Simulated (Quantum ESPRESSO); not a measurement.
## The (110) face of fcc Sr (8-atom slab): surface electronic structure

Wanted: the bands by layer, the work function or ionisation potential, and valence spectra of the (110) face of fcc Sr (8-atom slab).

Method: DFT, PBEsol, plane waves, ultrasoft GBRV pseudopotentials, scalar-relativistic, in Quantum ESPRESSO 7.5.

### 1. Set-up

It takes space group Fm-3m (No. 225, cubic). The conventional cell has a = 6.085 Å, b = 6.085 Å, c = 6.085 Å, α = 90.00°, β = 90.00°, γ = 90.00°. Sr has 12 Sr at 4.30 Å nearest.

### 2. The crystal that the slab is cut from

The crystal itself, as given and without relaxation, is the reference for what the surface changes.

Contents of scf.in:

```
&control
  calculation = 'scf'
  prefix = 'pes'
  outdir = './tmp'
  pseudo_dir = './pp'
  tprnfor = .true.
  tstress = .true.
/
&system
  ibrav = 0
  nat = 1
  ntyp = 1
  ecutwfc = 40.0
  ecutrho = 200.0
  occupations = 'smearing'
  nbnd = 9
  smearing = 'fd'
  degauss = 0.00367
/
&electrons
  conv_thr = 6e-09
  mixing_beta = 0.5
  electron_maxstep = 120
/
ATOMIC_SPECIES
Sr 87.6200 sr_pbesol_v1.uspp.F.UPF
CELL_PARAMETERS angstrom
 0.000000000 3.042350000 3.042350000
 3.042350000 0.000000000 3.042350000
 3.042350000 3.042350000 0.000000000
ATOMIC_POSITIONS crystal
Sr 0.000000000 0.000000000 0.000000000
K_POINTS automatic
6 6 6 0 0 0
```

On the command line:

```console
> OMP_NUM_THREADS=1 mpirun -n 4 pw.x -nk 4 -in scf.in > scf.out
```

What it wrote:

```text
Program PWSCF v.7.5 starts

     This program is part of the open-source Quantum ESPRESSO suite
     for quantum simulation of materials; please cite
         "P. Giannozzi et al., J. Phys.:Condens. Matter 21 395502 (2009);
         "P. Giannozzi et al., J. Phys.:Condens. Matter 29 465901 (2017);
         "P. Giannozzi et al., J. Chem. Phys. 152 154105 (2020);
          URL
     in publications or presentations arising from this work. More details at

     Parallel version (MPI & OpenMP), running on       4 processor cores
     Number of MPI processes:                 4
     Threads/MPI process:                     1

     MPI processes distributed on     1 nodes
     34279 MiB available memory on the printing compute node when the environment starts

     Current dimensions of program PWSCF are:
     Max number of different atomic species (ntypx) = 10
     Max number of k-points (npk) =  40000
     Max angular momentum in pseudopotentials (lmaxx) =  4
     Message from routine setup:
     using ibrav=0 with symmetry is DISCOURAGED, use correct ibrav instead

     K-points division:     npool     =       4
     Subspace diagonalization in iterative solution of the eigenvalue problem:
     a serial algorithm will be used

     G-vector sticks info
     --------------------
     sticks:   dense  smooth     PW     G-vecs:    dense   smooth      PW
     Sum         913     733    223                18149    12939    2229

     Using Slab Decomposition

     bravais-lattice index     =            0
     lattice parameter (alat)  =       8.1306  a.u.
     unit-cell volume          =     380.0617 (a.u.)^3
     number of atoms/cell      =            1
     number of atomic types    =            1
     number of electrons       =        10.00
     number of Kohn-Sham states=            9
     kinetic-energy cutoff     =      40.0000  Ry
     charge density cutoff     =     200.0000  Ry
     scf convergence threshold =      6.0E-09
     mixing beta               =       0.5000
     number of iterations used =            8  plain     mixing
     Exchange-correlation= SLA  PW   PSX  PSC
                           (   1   4  10   8   0   0   0)

     celldm(1)=   8.130608  celldm(2)=   0.000000  celldm(3)=   0.000000
     celldm(4)=   0.000000  celldm(5)=   0.000000  celldm(6)=   0.000000

     crystal axes: (cart. coord. in units of alat)
               a(1) = (   0.000000   0.707107   0.707107 )
               a(2) = (   0.707107   0.000000   0.707107 )
               a(3) = (   0.707107   0.707107   0.000000 )

     reciprocal axes: (cart. coord. in units 2 pi/alat)
               b(1) = ( -0.707107  0.707107  0.707107 )
               b(2) = (  0.707107 -0.707107  0.707107 )
               b(3) = (  0.707107  0.707107 -0.707107 )

     PseudoPot. # 1 for Sr read from file:
     ./pp/sr_pbesol_v1.uspp.F.UPF
     Pseudo is Ultrasoft + core correction, Zval = 10.0
     Generated by new atomic code, or converted to UPF format
     Using radial grid of  883 points,  6 beta functions with:
                l(1) =   0
                l(2) =   0
                l(3) =   1
                l(4) =   1
                l(5) =   2
                l(6) =   2
     Q(r) pseudized with  6 coefficients,  rinner =    1.400   1.400   1.400
                                                       1.400   1.400

     atomic species   valence    mass     pseudopotential
     Sr               10.00    87.62000     Sr( 1.00)

     48 Sym. Ops., with inversion, found

   Cartesian axes

     site n.     atom                  positions (alat units)
         1        Sr     tau(   1) = (   0.0000000   0.0000000   0.0000000  )

     number of k points=    16  Fermi-Dirac smearing, width (Ry)=  0.0037
                       cart. coord. in units 2pi/alat
        k(    1) = (   0.0000000   0.0000000   0.0000000), wk =   0.0092593
        k(    2) = (   0.1178511   0.1178511  -0.1178511), wk =   0.0740741
        k(    3) = (   0.2357023   0.2357023  -0.2357023), wk =   0.0740741
        k(    4) = (  -0.3535534  -0.3535534   0.3535534), wk =   0.0370370
        k(    5) = (   0.2357023   0.0000000  -0.0000000), wk =   0.0555556
        k(    6) = (   0.3535534   0.1178511  -0.1178511), wk =   0.2222222
        k(    7) = (  -0.2357023  -0.4714045   0.4714045), wk =   0.2222222
        k(    8) = (  -0.1178511  -0.3535534   0.3535534), wk =   0.2222222
        k(    9) = (   0.0000000  -0.2357023   0.2357023), wk =   0.1111111
        k(   10) = (   0.4714045   0.0000000  -0.0000000), wk =   0.0555556
        k(   11) = (  -0.1178511  -0.5892557   0.5892557), wk =   0.2222222
        k(   12) = (  -0.0000000  -0.4714045   0.4714045), wk =   0.1111111
        k(   13) = (  -0.7071068   0.0000000   0.0000000), wk =   0.0277778
        k(   14) = (  -0.2357023  -0.4714045   0.7071068), wk =   0.2222222
        k(   15) = (  -0.1178511  -0.3535534   0.5892557), wk =   0.2222222
        k(   16) = (  -0.7071068   0.2357023   0.0000000), wk =   0.1111111

     Dense  grid:    18149 G-vectors     FFT dimensions: (  40,  40,  40)

     Smooth grid:    12939 G-vectors     FFT dimensions: (  36,  36,  36)

     Estimated max dynamical RAM per process >      28.62 MB

     Estimated total dynamical RAM >     101.18 MB

     Check: negative core charge=   -0.000002

     Initial potential from superposition of free atoms

     starting charge       9.9692, renormalised to      10.0000

     negative rho (up, down):  6.412E-02 0.000E+00
     Starting wfcs are   13 randomized atomic wfcs

     total cpu time spent up to now is        0.3 secs

     per-process dynamical memory:    17.4 Mb

     Self-consistent Calculation

     iteration #  1     ecut=    40.00 Ry     beta= 0.50
     Davidson diagonalization with overlap
     ethr =  1.00E-02,  avg # of iterations =  2.1

     Threshold (ethr) on eigenvalues was too large:
     Diagonalizing with lowered threshold

     Davidson diagonalization with overlap
     ethr =  2.00E-04,  avg # of iterations =  2.0

     negative rho (up, down):  6.492E-02 0.000E+00

     total cpu time spent up to now is        0.6 secs

     total energy              =     -70.05600491 Ry
     estimated scf accuracy    <       0.02082321 Ry

     iteration #  2     ecut=    40.00 Ry     beta= 0.50
     Davidson diagonalization with overlap
     ethr =  2.08E-04,  avg # of iterations =  1.2

     negative rho (up, down):  6.612E-02 0.000E+00

     total cpu time spent up to now is        0.7 secs

     total energy              =     -70.05662984 Ry
     estimated scf accuracy    <       0.00260392 Ry

     iteration #  3     ecut=    40.00 Ry     beta= 0.50
     Davidson diagonalization with overlap
     ethr =  2.60E-05,  avg # of iterations =  2.2

     negative rho (up, down):  6.701E-02 0.000E+00

     total cpu time spent up to now is        0.9 secs

     total energy              =     -70.05693886 Ry
     estimated scf accuracy    <       0.00017963 Ry

     iteration #  4     ecut=    40.00 Ry     beta= 0.50
     Davidson diagonalization with overlap
     ethr =  1.80E-06,  avg # of iterations =  3.8

     negative rho (up, down):  6.687E-02 0.000E+00

     total cpu time spent up to now is        1.1 secs

     total energy              =     -70.05695654 Ry
     estimated scf accuracy    <       0.00000644 Ry

     iteration #  5     ecut=    40.00 Ry     beta= 0.50
     Davidson diagonalization with overlap
     ethr =  6.44E-08,  avg # of iterations =  3.2

     negative rho (up, down):  6.683E-02 0.000E+00

     total cpu time spent up to now is        1.2 secs

     total energy              =     -70.05695919 Ry
     estimated scf accuracy    <       0.00000045 Ry

     iteration #  6     ecut=    40.00 Ry     beta= 0.50
     Davidson diagonalization with overlap
     ethr =  4.55E-09,  avg # of iterations =  2.0

     negative rho (up, down):  6.683E-02 0.000E+00

     total cpu time spent up to now is        1.4 secs

     total energy              =     -70.05695925 Ry
     estimated scf accuracy    <       0.00000004 Ry

     iteration #  7     ecut=    40.00 Ry     beta= 0.50
     Davidson diagonalization with overlap
     ethr =  3.97E-10,  avg # of iterations =  2.4

     negative rho (up, down):  6.682E-02 0.000E+00

     total cpu time spent up to now is        1.6 secs

     End of self-consistent calculation

          k = 0.0000 0.0000 0.0000 (  1639 PWs)   bands (ev):

   -31.6698 -13.5757 -13.5757 -13.5757   1.2748   7.2143   7.2143   7.2143
     8.6538

          k = 0.1179 0.1179-0.1179 (  1609 PWs)   bands (ev):

   -31.6666 -13.6222 -13.5820 -13.5820   1.7027   6.6319   7.3662   7.3662
     8.4846

          k = 0.2357 0.2357-0.2357 (  1634 PWs)   bands (ev):

   -31.6604 -13.7133 -13.5946 -13.5946   2.8132   5.6568   7.2345   7.2345
     8.9898

          k =-0.3536-0.3536 0.3536 (  1622 PWs)   bands (ev):

   -31.6572 -13.7579 -13.6009 -13.6009   3.7744   4.9347   7.0638   7.0638
     9.6755

          k = 0.2357 0.0000-0.0000 (  1623 PWs)   bands (ev):

   -31.6656 -13.6208 -13.5924 -13.5924   1.8438   6.5192   7.4970   7.4970
     7.7480

          k = 0.3536 0.1179-0.1179 (  1621 PWs)   bands (ev):

   -31.6604 -13.6875 -13.6076 -13.6071   2.7355   5.8682   6.8542   7.6198
     8.2954

          k =-0.2357-0.4714 0.4714 (  1607 PWs)   bands (ev):

   -31.6562 -13.7394 -13.6278 -13.6113   3.9690   5.0591   6.5189   7.4135
     9.7171

          k =-0.1179-0.3536 0.3536 (  1628 PWs)   bands (ev):

   -31.6572 -13.7251 -13.6337 -13.6009   3.5806   5.4056   6.4911   7.4364
     8.8135

          k = 0.0000-0.2357 0.2357 (  1624 PWs)   bands (ev):

   -31.6624 -13.6661 -13.6116 -13.5863   2.3689   6.1526   6.9827   7.7980
     7.8620

          k = 0.4714 0.0000-0.0000 (  1640 PWs)   bands (ev):

   -31.6573 -13.7065 -13.6258 -13.6258   3.2797   5.6069   6.3614   8.4049
     8.4049

          k =-0.1179-0.5893 0.5893 (  1627 PWs)   bands (ev):

   -31.6541 -13.7290 -13.6536 -13.6320   4.2229   5.3175   5.9130   8.4070
     9.0335

          k =-0.0000-0.4714 0.4714 (  1612 PWs)   bands (ev):

   -31.6541 -13.6987 -13.6976 -13.6197   4.7022   5.2336   5.6444   7.9472
     8.7944

          k =-0.7071 0.0000 0.0000 (  1604 PWs)   bands (ev):

   -31.6531 -13.7473 -13.6424 -13.6424   4.2826   5.2605   5.8878   9.6833
     9.9716

          k =-0.2357-0.4714 0.7071 (  1632 PWs)   bands (ev):

   -31.6562 -13.7116 -13.6499 -13.6166   3.7243   5.6036   6.0482   7.8499
     8.6293

          k =-0.1179-0.3536 0.5893 (  1622 PWs)   bands (ev):

   -31.6541 -13.7172 -13.6719 -13.6269   4.8671   4.9209   5.8775   7.5387
     9.0288

          k =-0.7071 0.2357 0.0000 (  1626 PWs)   bands (ev):

   -31.6531 -13.7213 -13.6689 -13.6436   4.7467   5.3741   5.6806   7.5669
     9.9755

     the Fermi energy is     4.8894 ev

!    total energy              =     -70.05695926 Ry
     estimated scf accuracy    <          2.5E-09 Ry
     smearing contrib. (-TS)   =      -0.00140656 Ry
     internal energy E=F+TS    =     -70.05555270 Ry

     The total energy is F=E-TS. E is the sum of the following terms:
     one-electron contribution =     -26.17382122 Ry
     hartree contribution      =      13.98155860 Ry
     xc contribution           =     -17.98943389 Ry
     ewald contribution        =     -39.87385619 Ry

     convergence has been achieved in   7 iterations

     negative rho (up, down):  6.682E-02 0.000E+00

     Forces acting on atoms (cartesian axes, Ry/au):

     atom    1 type  1   force =     0.00000000    0.00000000    0.00000000

     Total force =     0.000000     Total SCF correction =     0.000000

     Computing stress (Cartesian axis) and pressure

     negative rho (up, down):  6.682E-02 0.000E+00
          total   stress  (Ry/bohr**3)                   (kbar)     P=       -8.66
  -0.00005885   0.00000000   0.00000000           -8.66        0.00        0.00
   0.00000000  -0.00005885  -0.00000000            0.00       -8.66       -0.00
   0.00000000  -0.00000000  -0.00005885            0.00       -0.00       -8.66

     XML data file, charge density, pseudopotentials, collected wavefunctions

     Called by init_run:

     Called by electrons:

     Called by c_bands:

     Called by *egterg:

     Called by h_psi:
                                        0.00s GPU  (     103 calls)

     General routines

     Parallel routines

=------------------------------------------------------------------------------=
   JOB DONE.
=------------------------------------------------------------------------------=
```

It took 2.3 s on 4 MPI ranks of Arm Neoverse V1, shared host; 8.8 s of CPU time.

This step gave:

```yaml
free_energy: -953.1735 eV
fermi_energy: 4.889 eV
pressure: -0.866 GPa
gap_on_the_k_mesh: 0.05385 eV
```

The run ends at a pressure of -0.87 GPa.

### 3. Relaxation

System of this step: Sr. The cell holds 8 atoms: 8 Sr. Cell: a = 6.085 Å, b = 4.303 Å, c = 28.059 Å, α = 90.0°, β = 90.0°, γ = 90.0°. It derives from Sr. How the cell was made: stoichiometric; both faces alike. Regions: L1, 1 atom (1 Sr); L2, 1 atom (1 Sr); L3, 1 atom (1 Sr); mid, 2 atoms (2 Sr); rest, 3 atoms (3 Sr). Vacuum lies along c.

The cut or typed positions aren't at rest, and spectra shift with geometry, so the relaxation comes first. 2 atoms are held to stand for the bulk.

Contents of relax.in:

```
&control
  calculation = 'relax'
  prefix = 'pes'
  outdir = './tmp'
  pseudo_dir = './pp'
  tprnfor = .true.
  nstep = 45
  forc_conv_thr = 0.00117
/
&system
  ibrav = 0
  nat = 8
  ntyp = 1
  ecutwfc = 40.0
  ecutrho = 200.0
  occupations = 'smearing'
  nbnd = 48
  smearing = 'fd'
  degauss = 0.00367
/
&electrons
  conv_thr = 4.8e-08
  mixing_beta = 0.3
  electron_maxstep = 120
  mixing_mode = 'local-TF'
/
&ions
/
ATOMIC_SPECIES
Sr 87.6200 sr_pbesol_v1.uspp.F.UPF
CELL_PARAMETERS angstrom
 6.084700000 0.000000000 0.000000000
 0.000000000 4.302532632 0.000000000
 0.000000000 0.000000000 28.058864210
ATOMIC_POSITIONS crystal
Sr 1.000000000 0.000000000 0.768344151
Sr 0.500000000 0.500000000 0.691674394
Sr 1.000000000 0.000000000 0.615004636
Sr 0.500000000 0.500000000 0.538334879 0 0 0
Sr 1.000000000 0.000000000 0.461665121 0 0 0
Sr 0.500000000 0.500000000 0.384995364
Sr 1.000000000 0.000000000 0.308325606
Sr 0.500000000 0.500000000 0.231655849
K_POINTS automatic
6 8 1 0 0 0
```

On the command line:

```console
> OMP_NUM_THREADS=1 mpirun -n 4 pw.x -nk 4 -in relax.in > relax.out
```

What it wrote:

```text
[banner, memory and clock lines left out]
Program PWSCF v.7.5 starts

          URL

     Message from routine setup:
     using ibrav=0 with symmetry is DISCOURAGED, use correct ibrav instead

     G-vector sticks info

     bravais-lattice index     =            0
     lattice parameter (alat)  =      11.4984  a.u.
     unit-cell volume          =    4957.1268 (a.u.)^3
     number of atoms/cell      =            8
     number of atomic types    =            1
     number of electrons       =        80.00
     number of Kohn-Sham states=           48
     kinetic-energy cutoff     =      40.0000  Ry
     charge density cutoff     =     200.0000  Ry
     scf convergence threshold =      4.8E-08
     mixing beta               =       0.3000
     number of iterations used =            8  local-TF  mixing
     energy convergence thresh.=      1.0E-04
     force convergence thresh. =      1.2E-03
     Exchange-correlation= SLA  PW   PSX  PSC
                           (   1   4  10   8   0   0   0)
     nstep                     =           45

     celldm(1)=  11.498417  celldm(2)=   0.000000  celldm(3)=   0.000000
     celldm(4)=   0.000000  celldm(5)=   0.000000  celldm(6)=   0.000000

     crystal axes: (cart. coord. in units of alat)
               a(1) = (   1.000000   0.000000   0.000000 )
               a(2) = (   0.000000   0.707107   0.000000 )
               a(3) = (   0.000000   0.000000   4.611380 )

     reciprocal axes: (cart. coord. in units 2 pi/alat)
               b(1) = (  1.000000  0.000000  0.000000 )
               b(2) = (  0.000000  1.414214  0.000000 )
               b(3) = (  0.000000  0.000000  0.216855 )

     PseudoPot. # 1 for Sr read from file:
     ./pp/sr_pbesol_v1.uspp.F.UPF
     Pseudo is Ultrasoft + core correction, Zval = 10.0
     Generated by new atomic code, or converted to UPF format
     Using radial grid of  883 points,  6 beta functions with:
                l(1) =   0
                l(2) =   0
                l(3) =   1
                l(4) =   1
                l(5) =   2
                l(6) =   2
     Q(r) pseudized with  6 coefficients,  rinner =    1.400   1.400   1.400
                                                       1.400   1.400

     atomic species   valence    mass     pseudopotential
     Sr               10.00    87.62000     Sr( 1.00)

      8 Sym. Ops., with inversion, found ( 4 have fractional translation)

   Cartesian axes

     site n.     atom                  positions (alat units)
         1        Sr     tau(   1) = (   1.0000000   0.0000000   3.5431269  )
         2        Sr     tau(   2) = (   0.5000000   0.3535534   3.1895735  )
         3        Sr     tau(   3) = (   1.0000000   0.0000000   2.8360201  )
[...]
k = 0.3333-0.7071 0.0000 ( 21202 PWs)   bands (ev):

[...]
k =-0.5000 0.3536 0.0000 ( 21100 PWs)   bands (ev):

[...]
k =-0.5000 0.5303 0.0000 ( 21198 PWs)   bands (ev):

[...]
k =-0.5000-0.7071 0.0000 ( 21228 PWs)   bands (ev):

[...]
the Fermi energy is     2.0838 ev

!    total energy              =    -560.36297081 Ry
[...]
smearing contrib. (-TS)   =      -0.00726193 Ry
     internal energy E=F+TS    =    -560.35570889 Ry

     The total energy is F=E-TS. E is the sum of the following terms:
     one-electron contribution =   -1399.22291948 Ry
     hartree contribution      =     698.05345192 Ry
     xc contribution           =    -143.77514279 Ry
     ewald contribution        =     284.58890147 Ry

     convergence has been achieved in  11 iterations

[...]
Forces acting on atoms (cartesian axes, Ry/au):

[...]
atom    7 type  1   force =     0.00000000    0.00000000    0.00164908
     atom    8 type  1   force =     0.00000000    0.00000000    0.00238598

     Total force =     0.004977     Total SCF correction =     0.000085
     Energy error            =      5.1E-04 Ry
     Gradient error          =      2.4E-03 Ry/Bohr

     number of scf cycles    =   9
     number of bfgs steps    =   8

     energy             old  =    -560.3624611493 Ry
     energy             new  =    -560.3629708137 Ry

     CASE: energy            _new < energy            _old

     new trust radius        =       0.0960960734 bohr
     new conv_thr            =       0.0000000010 Ry

ATOMIC_POSITIONS (crystal)
[...]
Sr               0.5000000000        0.5000000000        0.5383348790    0   0   0
Sr               1.0000000000        0.0000000000        0.4616651210    0   0   0
[...]
Sr               1.0000000000        0.0000000000        0.3103513999
Sr               0.5000000000        0.5000000000        0.2377084659

     XML data file
     NEW-OLD atomic charge density approx. for the potential

     Check: negative core charge=   -0.000001

[...]
per-process dynamical memory:   259.3 Mb

     Self-consistent Calculation

[...]
total energy              =    -560.36320208 Ry
     estimated scf accuracy    <       0.00000001 Ry

     iteration # 10     ecut=    40.00 Ry     beta= 0.30
     Davidson diagonalization with overlap
     ethr =  1.33E-11,  avg # of iterations =  4.2

     negative rho (up, down):  5.181E-01 0.000E+00

     total energy              =    -560.36320206 Ry
     estimated scf accuracy    <          5.5E-09 Ry

     iteration # 11     ecut=    40.00 Ry     beta= 0.30
     Davidson diagonalization with overlap
     ethr =  6.86E-12,  avg # of iterations =  4.2

     negative rho (up, down):  5.181E-01 0.000E+00

     End of self-consistent calculation

          k = 0.0000 0.0000 0.0000 ( 21197 PWs)   bands (ev):

[...]
k = 0.0000 0.1768 0.0000 ( 21197 PWs)   bands (ev):

[...]
-17.1015 -17.1015 -17.0623 -17.0623 -16.9975 -16.9975 -16.5601 -16.5412
   -16.5239 -16.5025 -16.4893 -16.4730 -16.4714 -16.4710 -16.4533 -16.4524
   -16.4311 -16.4155 -16.4045 -16.4008 -16.3839 -16.3815 -16.
```

It took 34 min on 4 MPI ranks.

The run was cut off at its time limit.

[end of part 1 of 6]

[Logs are printed without paths, hosts, clocks, repeated set-up lines and the standing remarks that a program may print on its own settings, such as how far it seeks lower states.]

[Hosts, paths, dates, database ids (printed as entryN), source tags and the programs' standing remarks are cut or masked in the printed files.]

[Maps of the electrostatic potential energy from the unnamed code leave out the sawtooth potential of an applied field or a dipole correction, so their vacuum need not be flat; work functions include it.]
